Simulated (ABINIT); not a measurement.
# MgF2 (Sellaite): Bethe-Salpeter spectra with ABINIT, part 2 of 2

Aim: the absorption spectrum of MgF2 (Sellaite) with electron-hole interaction, and what each part of the kernel does.

ABINIT 10.8.3; PBE and many-body steps on it, plane waves. Known limits of the many-body steps: not at the basis limit; coarse k mesh; bindings not settled in the k mesh.

So far. Step 11 (Empty states on the mesh, 4×4×6 mesh, 42 bands): On this mesh the gap is 7.299 eV.

## 12. Denser, shifted k mesh (4×4×6)

This step: Bethe-Salpeter equation on PBE with a scissors shift, plane waves, norm-conserving pseudopotentials.

run.abi

```
acell 3*1.0 Angstrom
rprim 
  4.625000000000 0.000000000000 0.000000000000
  0.000000000000 4.625000000000 0.000000000000
  0.000000000000 0.000000000000 3.052000000000
ntypat 2
znucl 12 9
natom 6
typat 1 1 2 2 2 2
xred 
  0.000000000000 0.000000000000 0.000000000000
  0.500000000000 0.500000000000 0.500000000000
  0.303000000000 0.303000000000 0.000000000000
  0.197000000000 0.803000000000 0.500000000000
  0.697000000000 0.697000000000 0.000000000000
  0.803000000000 0.197000000000 0.500000000000
pp_dirpath "pseudos"
pseudos "Mg.upf, F.upf"
ecut 38
ngkpt 4 4 6
nshiftk 1
shiftk 0.11 0.21 0.31
kptopt 3
chksymbreak 0
istwfk *1
occopt 1
irdwfk 1
optdriver 99
bs_calctype 1
mbpt_sciss 4.151 eV
bs_loband 13
nband 28
bs_exchange_term 1
bs_coulomb_term 21
bs_coupling 0
bs_algorithm 2
bs_freq_mesh 0 17 0.1 eV
zcut 0.15 eV
ecuteps 3
ecutwfn 19
inclvkb 2
mdf_epsinf 1.93
irdden 1
bs_haydock_niter 300
bs_haydock_tol -0.02 0
indata_prefix "in"
outdata_prefix "out"
tmpdata_prefix "tmp"
```

Started as:

```console
> OMP_NUM_THREADS=1 mpirun -n 4 abinit run.abi > log
```

The job ended after 14 min (4 MPI ranks of Intel Xeon Platinum 8259CL at 2.50GHz (Skylake/Cascade Lake), shared host; peak memory 2.2 GiB; 57 min of CPU time).

Numbers from this step:

| Item | Value |
| --- | --- |
| direct gap of the transition levels | 11.45 eV |
| transitions in the window | 4608 |
| Coulomb term of one mesh cell | 1.150 eV |

The ε₂ has structure finer than the step of the table below, so its rows give means over 0.5 eV, whole bins alone (the curve runs from 0 to 16.9 eV). Peaks (eV: height): BSE 10.00: 4.25, 10.30: 3.14; Kohn-Sham, no shift 14.20: 1.41.

Mean over the three Cartesian directions of q; broadening 0.15 eV; transition window only. Limits: finite bands, cutoff and mesh; exciton not shown settled in the k mesh. ε₂ against photon energy; means over each step:

```tsv
photon energy (eV)	BSE	no electron-hole interaction	Kohn-Sham, no shift
0.5	5.2e-4	1.9e-4	5.2e-4
1.0	9.9e-4	4.0e-4	0.00104
1.5	0.00153	6.1e-4	0.00160
2.0	0.00212	8.3e-4	0.00220
2.5	0.00275	0.00103	0.00288
3.0	0.00347	0.00129	0.00365
3.5	0.00428	0.00155	0.00454
4.0	0.00527	0.00182	0.00565
4.5	0.00646	0.00214	0.00705
5.0	0.00793	0.00248	0.00887
5.5	0.00984	0.00287	0.0114
6.0	0.0124	0.00333	0.0153
6.5	0.0159	0.00387	0.0223
7.0	0.0211	0.00451	0.0400
7.5	0.0293	0.00527	0.147
8.0	0.0437	0.00622	0.319
8.5	0.0732	0.00744	0.516
9.0	0.155	0.00907	0.661
9.5	0.654	0.0113	0.692
10.0	3.11	0.0146	0.768
10.5	1.94	0.0203	0.822
11.0	0.776	0.0327	0.863
11.5	0.882	0.0986	0.962
12.0	0.725	0.273	0.990
12.5	0.778	0.448	1.13
13.0	0.693	0.636	1.21
13.5	0.642	0.676	1.27
14.0	0.625	0.756	1.35
14.5	0.676	0.813	1.30
15.0	0.706	0.835	1.11
15.5	0.666	0.927	1.03
16.0	0.674	0.991	0.886
16.5	0.717	1.08	0.567
```

## 13. Negative scissors

Changes to run.abi since step 12:

```diff
@@ -19,6 +19,6 @@
 ecut 38
-ngkpt 4 4 6
+ngkpt 4 4 4
 nshiftk 1
-shiftk 0.11 0.21 0.31
-kptopt 3
+shiftk 0 0 0
+kptopt 1
 chksymbreak 0
@@ -29,18 +29,15 @@
 bs_calctype 1
-mbpt_sciss 4.151 eV
-bs_loband 13
-nband 28
+mbpt_sciss -3.0 eV
+bs_loband 21
+nband 26
 bs_exchange_term 1
-bs_coulomb_term 21
+bs_coulomb_term 11
 bs_coupling 0
-bs_algorithm 2
-bs_freq_mesh 0 17 0.1 eV
+bs_algorithm 1
+bs_freq_mesh 0 7 0.05 eV
 zcut 0.15 eV
-ecuteps 3
+ecuteps 3.6
 ecutwfn 19
 inclvkb 2
-mdf_epsinf 1.93
-irdden 1
-bs_haydock_niter 300
-bs_haydock_tol -0.02 0
+irdscr 1
 indata_prefix "in"
```

Elapsed: 17 s, on 4 MPI ranks; peak memory 0.54 GiB; 68 s of CPU time.

The run ended normally, though the input holds a fault or crude settings.

The fault put into this input: negative scissors.

## 14. The runs together

Times are wall times on 4 MPI ranks of Intel Xeon Platinum 8259CL at 2.50GHz (Skylake/Cascade Lake), shared host, good to a factor of about two.

```tsv
run	mesh	transitions	broadening (eV)	direct gap (eV)	lowest state (eV)	binding (eV)	mesh cell's term (eV)	tallest peak (eV)	height	time
excitons	4×4×4	2304	0.15	11.303	9.614	1.689	1.316	10.00	3.06	5.2 min
triplet (no exchange term)	4×4×4	1536	0.15	11.303	9.604	1.699	1.316	-	-	2.1 min
beyond Tamm-Dancoff	4×4×4	1152	0.15	11.303	9.650	1.653	1.316	10.00	2.35	3.1 min
model screening	4×4×4	2304	0.15	11.303	-	-	1.316	10.00	2.97	3.5 min
denser, shifted k mesh (4×4×6)	4×4×6	4608	0.15	11.451	-	-	1.150	10.00	4.25	14 min
denser, shifted k mesh (4×4×6)	4×4×6	4608	0.15	11.451	-	-	1.150	10.00	4.25	14 min
```

## 15. Summary of results

| Item | Value |
| --- | --- |
| excitons | lowest state 9.614 eV (not settled in the k mesh) |
| triplet (no exchange term) | lowest state 9.604 eV (not settled in the k mesh) |
| beyond Tamm-Dancoff | lowest state 9.650 eV (not settled in the k mesh) |
| model screening | tallest peak 10.0 eV |
| denser, shifted k mesh (4×4×6) | tallest peak 10.0 eV |
| denser, shifted k mesh (4×4×6) | tallest peak 10.0 eV |

In words: On the 4×4×4 mesh the lowest exciton lies at 9.614 eV, 1.689 eV below the direct gap; one cell of the mesh carries a screened Coulomb term of 1.32 eV by a cubic estimate, rough for this lattice, so this binding is not shown settled. That state is dark or weak; the first strong one lies at 10.003 eV. Bindings below are those of the lowest state. Triplet (no exchange term), against «excitons (4×4×4)»: the lowest state moves by −0.010 eV (keys changed: bs_loband, nband, bs_exchange_term and bs_freq_mesh). Triplets are dark. Beyond Tamm-Dancoff, against «excitons (4×4×4)»: the lowest state moves by +0.036 eV (keys changed: nband, bs_coupling and bs_freq_mesh). Model screening, against «excitons (4×4×4)»: the tallest peak stays (keys changed: bs_coulomb_term, bs_algorithm, irdscr, mdf_epsinf, irdden, bs_haydock_niter and bs_haydock_tol). Denser, shifted k mesh (4×4×6), against «model screening (4×4×4)»: the tallest peak stays (keys changed: ngkpt, shiftk, kptopt, bs_loband, ecuteps and the band window). Denser, shifted k mesh (4×4×6), against «denser, shifted k mesh (4×4×6)»: the tallest peak stays. For «beyond Tamm-Dancoff» the program prints the energy to 0.01 eV alone, so further digits and smaller shifts mean nothing. A rigid shift treats all transitions alike. In the G0W0 table the openings from the upper filled bands to the empty bands at the same k run from +4.13 to +4.58 eV (median +4.56), where the shift is +4.15 eV, so peaks stand off by such differences. Lines within a few meV of each other can be one level split by numerical noise, or distinct levels. Screening is static and electronic alone, and only transitions inside the band window count. The 4×4×4 mesh is coarse for this cell, which bears on the long-range parts of exchange and screening.

[Paths, hosts, dates, memory and timing lines, banners, echoed tables and standing remarks are left out of the program output.]

[Logs are printed without paths, hosts, clocks, repeated set-up lines and the standing remarks that a program may print on its own settings, such as how far it seeks lower states.]

[Runs of the session that timed out or met a known fault of the program may be left out.]

[Hosts, paths, dates, database ids (printed as entryN), source tags and the programs' standing remarks are cut or masked in the printed files.]

[G0W0 gaps are taken among the corrected bands and points alone; a level outside them can change the order at an edge.]

[Where the unnamed code stands beside ABINIT at settings called matched, ABINIT's density can come from a denser mesh and the files from another edition; pairs whose starting gaps differed by over 0.03 eV were left out, so agreement reads better than it is.]
